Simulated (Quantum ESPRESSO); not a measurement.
# TePb (Fm-3m): converging a phonon run, part 3 of 4

Which settings are enough for the phonons of TePb (Fm-3m)?

Quantum ESPRESSO 7.5; DFT LDA, scalar-relativistic, plane waves, GBRV ultrasoft pseudopotentials.

So far. Step 6 (Zone-centre analysis): The rule moves no optical mode by more than 0.3 cm⁻¹. Step 7 (Modes along a direction of q (1 0 0)): The field moves one mode, from 43 to 106 cm⁻¹; the others stay. The relaxed cell has a = 6.373 Å (conventional setting).

### 10. Self-consistent run for the response, k mesh 3×3×3

File scf.in:

```
&control
   calculation = 'scf'
   prefix = 'x'
   outdir = './tmp'
   pseudo_dir = './pseudo'
   tprnfor = .true.
   tstress = .true.
/
&system
   ibrav = 2
   celldm(1) = 12.04355227
   nat = 2
   ntyp = 2
   ecutwfc = 40.0
   ecutrho = 240.0
   occupations = 'fixed'
   nbnd = 12
/
&electrons
   conv_thr = 1.0d-12
   mixing_beta = 0.7
   electron_maxstep = 100
/
ATOMIC_SPECIES
 Te    127.6000  Te.upf
 Pb    207.2000  Pb.upf
ATOMIC_POSITIONS crystal
 Te     0.500000000   0.500000000   0.500000000
 Pb     0.000000000   0.000000000   0.000000000
K_POINTS automatic
 3 3 3 0 0 0
```

Launch:

```console
OMP_NUM_THREADS=1 mpirun -n 4 pw.x -nk 4 -in scf.in > scf.out
```

The program printed:

```text
[banners, grids, parts of the stress and lines that vanish by symmetry left out]
[banner, memory and clock lines left out]
Program PWSCF v.7.5

[...]
kinetic-energy cutoff     =      40.0000  Ry
     charge density cutoff     =     240.0000  Ry
     scf convergence threshold =      1.0E-12
[...]
Exchange-correlation= SLA  PZ   NOGX NOGC
                           (   1   1   0   0   0   0   0)
[...]
48 Sym. Ops., with inversion, found
[...]
number of k points=     4
[...]
End of self-consistent calculation
[...]
highest occupied, lowest unoccupied level (ev):     7.3019    9.0874
!    total energy              =    -190.62809393 Ry
[...]
convergence has been achieved in  16 iterations
[...]
atom    1 type  1   force =     0.00000000    0.00000000    0.00000000
     atom    2 type  2   force =     0.00000000    0.00000000   -0.00000000
     Total force =     0.000000     Total SCF correction =     0.000000
[...]
total   stress  (Ry/bohr**3)                   (kbar)     P=       -0.54
[...]
XML data file, charge density, pseudopotentials, collected wavefunctions
```

Elapsed: 3.1 s, on 4 MPI ranks of Arm Neoverse V1, shared host; 12 s of CPU time.

### 11. Zone-centre response, k mesh 3×3×3

It starts from a fresh copy of the ground state of step 10.

File ph.in:

```
phonons
&inputph
   prefix = 'x'
   outdir = './tmp'
   fildyn = 's.dyn'
   tr2_ph = 1.0d-18
   epsil = .true.
/
0.000000000000 0.000000000000 0.000000000000
```

Launch:

```console
OMP_NUM_THREADS=1 mpirun -n 4 ph.x -nk 4 -in ph.in > ph.out
```

The program printed:

```text
[banners, grids, parts of the stress and lines that vanish by symmetry left out]
[banner, memory and clock lines left out]
Program PHONON v.7.5

[...]
Exchange-correlation= PZ
                           (   1   1   0   0   0   0   0)
[...]
kinetic-energy cut-off    =      40.0000  Ry
     charge density cut-off    =     240.0000  Ry
     convergence threshold     =      1.0E-18
[...]
Exchange-correlation= PZ
                           (   1   1   0   0   0   0   0)
[...]
q = (   0.0000000   0.0000000   0.0000000 )
     49 Sym.Ops. (with q -> -q+G )
     G cutoff =  881.7809  (  27317 G-vectors)     FFT grid: ( 45, 45, 45)
     G cutoff =  587.8540  (  15009 G-vectors)  smooth grid: ( 36, 36, 36)
     number of k points=     4
[...]
Mode symmetry, O_h (m-3m)  point group:
[...]
Dielectric constant
[...]
End of electric fields calculation
          Dielectric constant in cartesian axis
[...]
Ey  (       -0.00000       -3.43492        0.00000 )
      Ez  (       -0.00000        0.00000       -3.43492 )
           atom    2  Pb    Mean Z*:        5.30861
      Ex  (        5.30861       -0.00000       -0.00000 )
      Ey  (       -0.00000        5.30861        0.00000 )
      Ez  (       -0.00000        0.00000        5.30861 )
          Effective charges Sum: Mean:        1.87369
[...]
Effective charges (d Force / dE) in cartesian axis with asr applied:
           atom    1  Te    Mean Z*:       -4.37176
[...]
atom    2  Pb    Mean Z*:        4.37176
[...]
q = (    0.000000000   0.000000000   0.000000000 )
[...]
freq (    1) =      -0.799192 [THz] =     -26.658187 [cm-1]
     freq (    2) =      -0.799192 [THz] =     -26.658187 [cm-1]
     freq (    3) =      -0.799192 [THz] =     -26.658187 [cm-1]
     freq (    4) =      -0.141272 [THz] =      -4.712332 [cm-1]
     freq (    5) =      -0.141272 [THz] =      -4.712332 [cm-1]
     freq (    6) =      -0.141272 [THz] =      -4.712332 [cm-1]
[...]
Mode symmetry, O_h (m-3m)  point group:
     freq (   1-   3) =        -26.7  [cm-1]   --> T_1u G_15  G_4- I
     freq (   4-   6) =         -4.7  [cm-1]   --> T_1u G_15  G_4- I
```

It took 34 s on 4 MPI ranks.

### 12. Ground state, k mesh 4×4×4

Edit scf.in of step 10 so:

```diff
@@ -30,2 +30,2 @@
 K_POINTS automatic
- 3 3 3 0 0 0
+ 4 4 4 0 0 0
```

Launch:

```console
OMP_NUM_THREADS=1 mpirun -n 4 pw.x -nk 4 -in scf.in > scf.out
```

The program printed:

```text
[banners, grids, parts of the stress and lines that vanish by symmetry left out]
[banner, memory and clock lines left out]
Program PWSCF v.7.5

[...]
kinetic-energy cutoff     =      40.0000  Ry
     charge density cutoff     =     240.0000  Ry
     scf convergence threshold =      1.0E-12
[...]
Exchange-correlation= SLA  PZ   NOGX NOGC
                           (   1   1   0   0   0   0   0)
[...]
48 Sym. Ops., with inversion, found
[...]
number of k points=     8
[...]
c_bands:  2 eigenvalues not converged
[...]
End of self-consistent calculation
[...]
highest occupied, lowest unoccupied level (ev):     7.7459    8.2756
!    total energy              =    -190.62330279 Ry
[...]
convergence has been achieved in  17 iterations
[...]
atom    1 type  1   force =     0.00000000    0.00000000    0.00000000
     atom    2 type  2   force =     0.00000000    0.00000000   -0.00000000
     Total force =     0.000000     Total SCF correction =     0.000000
[...]
total   stress  (Ry/bohr**3)                   (kbar)     P=        0.51
[...]
XML data file, charge density, pseudopotentials, collected wavefunctions
```

Elapsed: 4.2 s, on 4 MPI ranks; 16 s of CPU time.

### 13. Linear response at Γ, k mesh 4×4×4

It starts from a fresh copy of the ground state of step 12.

ph.in is that of step 11.

Launch:

```console
OMP_NUM_THREADS=1 mpirun -n 4 ph.x -nk 4 -in ph.in > ph.out
```

The program printed:

```text
[banners, grids, parts of the stress and lines that vanish by symmetry left out]
[banner, memory and clock lines left out]
Program PHONON v.7.5

[...]
Exchange-correlation= PZ
                           (   1   1   0   0   0   0   0)
[...]
kinetic-energy cut-off    =      40.0000  Ry
     charge density cut-off    =     240.0000  Ry
     convergence threshold     =      1.0E-18
[...]
Exchange-correlation= PZ
                           (   1   1   0   0   0   0   0)
[...]
q = (   0.0000000   0.0000000   0.0000000 )
     49 Sym.Ops. (with q -> -q+G )
     G cutoff =  881.7809  (  27317 G-vectors)     FFT grid: ( 45, 45, 45)
     G cutoff =  587.8540  (  15009 G-vectors)  smooth grid: ( 36, 36, 36)
     number of k points=     8
[...]
Mode symmetry, O_h (m-3m)  point group:
[...]
Dielectric constant
[...]
End of electric fields calculation
          Dielectric constant in cartesian axis
[...]
Ey  (        0.00000       -5.44670       -0.00000 )
      Ez  (       -0.00000       -0.00000       -5.44670 )
           atom    2  Pb    Mean Z*:        4.80118
      Ex  (        4.80118       -0.00000        0.00000 )
      Ey  (       -0.00000        4.80118        0.00000 )
      Ez  (        0.00000        0.00000        4.80118 )
          Effective charges Sum: Mean:       -0.64552
[...]
Effective charges (d Force / dE) in cartesian axis with asr applied:
           atom    1  Te    Mean Z*:       -5.12394
[...]
atom    2  Pb    Mean Z*:        5.12394
[...]
q = (    0.000000000   0.000000000   0.000000000 )
[...]
freq (    1) =      -1.352447 [THz] =     -45.112786 [cm-1]
     freq (    2) =      -1.352447 [THz] =     -45.112786 [cm-1]
     freq (    3) =      -1.352447 [THz] =     -45.112786 [cm-1]
     freq (    4) =      -0.142204 [THz] =      -4.743415 [cm-1]
     freq (    5) =      -0.142204 [THz] =      -4.743415 [cm-1]
     freq (    6) =      -0.142204 [THz] =      -4.743415 [cm-1]
[...]
Mode symmetry, O_h (m-3m)  point group:
     freq (   1-   3) =        -45.1  [cm-1]   --> T_1u G_15  G_4- I
     freq (   4-   6) =         -4.7  [cm-1]   --> T_1u G_15  G_4- I
```

It took 47 s on 4 MPI ranks.

### 14. Ground state, k mesh 6×6×6

Edit scf.in of step 12 so:

```diff
@@ -30,2 +30,2 @@
 K_POINTS automatic
- 4 4 4 0 0 0
+ 6 6 6 0 0 0
```

Launch:

```console
OMP_NUM_THREADS=1 mpirun -n 4 pw.x -nk 4 -in scf.in > scf.out
```

The program printed:

```text
[banners, grids, parts of the stress and lines that vanish by symmetry left out]
[banner, memory and clock lines left out]
Program PWSCF v.7.5

[...]
kinetic-energy cutoff     =      40.0000  Ry
     charge density cutoff     =     240.0000  Ry
     scf convergence threshold =      1.0E-12
[...]
Exchange-correlation= SLA  PZ   NOGX NOGC
                           (   1   1   0   0   0   0   0)
[...]
48 Sym. Ops., with inversion, found
[...]
number of k points=    16
[...]
c_bands:  3 eigenvalues not converged
     c_bands:  1 eigenvalues not converged
     c_bands:  2 eigenvalues not converged
[...]
End of self-consistent calculation
[...]
highest occupied, lowest unoccupied level (ev):     7.7487    8.2781
!    total energy              =    -190.62402369 Ry
[...]
convergence has been achieved in  19 iterations
[...]
atom    1 type  1   force =     0.00000000   -0.00000000   -0.00000000
     atom    2 type  2   force =    -0.00000000    0.00000000    0.00000000
     Total force =     0.000000     Total SCF correction =     0.000000
[...]
total   stress  (Ry/bohr**3)                   (kbar)     P=        0.36
[...]
XML data file, charge density, pseudopotentials, collected wavefunctions
```

Wall time 6.5 s (4 MPI ranks).

### 15. Linear response at Γ, k mesh 6×6×6

It starts from a fresh copy of the ground state of step 14.

ph.in is that of step 13.

Launch:

```console
OMP_NUM_THREADS=1 mpirun -n 4 ph.x -nk 4 -in ph.in > ph.out
```

The program printed:

```text
[banners, grids, parts of the stress and lines that vanish by symmetry left out]
[banner, memory and clock lines left out]
Program PHONON v.7.5

[...]
Exchange-correlation= PZ
                           (   1   1   0   0   0   0   0)
[...]
kinetic-energy cut-off    =      40.0000  Ry
     charge density cut-off    =     240.0000  Ry
     convergence threshold     =      1.0E-18
[...]
Exchange-correlation= PZ
                           (   1   1   0   0   0   0   0)
[...]
q = (   0.0000000   0.0000000   0.0000000 )
     49 Sym.Ops. (with q -> -q+G )
     G cutoff =  881.7809  (  27317 G-vectors)     FFT grid: ( 45, 45, 45)
     G cutoff =  587.8540  (  15009 G-vectors)  smooth grid: ( 36, 36, 36)
     number of k points=    16
[...]
Mode symmetry, O_h (m-3m)  point group:
[...]
Dielectric constant
[...]
End of electric fields calculation
          Dielectric constant in cartesian axis
[...]
Ey  (       -0.00000       -5.72947       -0.00000 )
      Ez  (        0.00000       -0.00000       -5.72947 )
           atom    2  Pb    Mean Z*:        5.66024
      Ex  (        5.66024       -0.00000        0.00000 )
      Ey  (       -0.00000        5.66024       -0.00000 )
      Ez  (        0.00000       -0.00000        5.66024 )
          Effective charges Sum: Mean:       -0.06923
[...]
Effective charges (d Force / dE) in cartesian axis with asr applied:
           atom    1  Te    Mean Z*:       -5.69486
[...]
atom    2  Pb    Mean Z*:        5.69486
[...]
q = (    0.000000000   0.000000000   0.000000000 )
[...]
freq (    1) =      -0.141531 [THz] =      -4.720963 [cm-1]
     freq (    2) =      -0.141531 [THz] =      -4.720963 [cm-1]
     freq (    3) =      -0.141531 [THz] =      -4.720963 [cm-1]
     freq (    4) =       0.992704 [THz] =      33.113052 [cm-1]
     freq (    5) =       0.992704 [THz] =      33.113052 [cm-1]
     freq (    6) =       0.992704 [THz] =      33.113052 [cm-1]
[...]
Mode symmetry, O_h (m-3m)  point group:
     freq (   1-   3) =         -4.7  [cm-1]   --> T_1u G_15  G_4- I
     freq (   4-   6) =         33.1  [cm-1]   --> T_1u G_15  G_4- I
```

Elapsed: 75 s, on 4 MPI ranks.

### 16. Linear response at Γ, k mesh 8×8×8

It starts from a fresh copy of the ground state of step 4.

ph.in is that of step 15.

The program printed:

```text
[banners, grids, parts of the stress and lines that vanish by symmetry left out]
[banner, memory and clock lines left out]
Program PHONON v.7.5

[...]
Exchange-correlation= PZ
                           (   1   1   0   0   0   0   0)
[...]
kinetic-energy cut-off    =      40.0000  Ry
     charge density cut-off    =     240.0000  Ry
     convergence threshold     =      1.0E-18
[...]
Exchange-correlation= PZ
                           (   1   1   0   0   0   0   0)
[...]
q = (   0.0000000   0.0000000   0.0000000 )
     49 Sym.Ops. (with q -> -q+G )
     G cutoff =  881.7809  (  27317 G-vectors)     FFT grid: ( 45, 45, 45)
     G cutoff =  587.8540  (  15009 G-vectors)  smooth grid: ( 36, 36, 36)
     number of k points=    29
[...]
Mode symmetry, O_h (m-3m)  point group:
[...]
Dielectric constant
[...]
End of electric fields calculation
          Dielectric constant in cartesian axis
[...]
Ey  (        0.00000       -5.99890        0.00000 )
      Ez  (       -0.00000        0.00000       -5.99890 )
           atom    2  Pb    Mean Z*:        5.92956
      Ex  (        5.92956        0.00000       -0.00000 )
      Ey  (       -0.00000        5.92956        0.00000 )
      Ez  (        0.00000       -0.00000        5.92956 )
          Effective charges Sum: Mean:       -0.06933
[...]
Effective charges (d Force / dE) in cartesian axis with asr applied:
           atom    1  Te    Mean Z*:       -5.96423
[...]
atom    2  Pb    Mean Z*:        5.96423
[...]
q = (    0.000000000   0.000000000   0.000000000 )
[...]
freq (    1) =      -0.142324 [THz] =      -4.747425 [cm-1]
     freq (    2) =      -0.142324 [THz] =      -4.747425 [cm-1]
     freq (    3) =      -0.142324 [THz] =      -4.747425 [cm-1]
     freq (    4) =       1.278918 [THz] =      42.660104 [cm-1]
     freq (    5) =       1.278918 [THz] =      42.660104 [cm-1]
     freq (    6) =       1.278918 [THz] =      42.660104 [cm-1]
[...]
Mode symmetry, O_h (m-3m)  point group:
     freq (   1-   3) =         -4.7  [cm-1]   --> T_1u G_15  G_4- I
     freq (   4-   6) =         42.7  [cm-1]   --> T_1u G_15  G_4- I
```

Elapsed: 2.1 min, on 4 MPI ranks.

The highest optical mode without the LO-TO term lies at 42.7 cm⁻¹, +9.5 from the run before.

(Part 3 of 4 ends here.)

[Host names and launcher messages were left out of these logs when they were recorded.]

[Logs are printed without paths, hosts, clocks, repeated set-up lines and the standing remarks that a program may print on its own settings, such as how far it seeks lower states.]

[Hosts, paths, dates, database ids (printed as entryN), source tags and the programs' standing remarks are cut or masked in the printed files.]
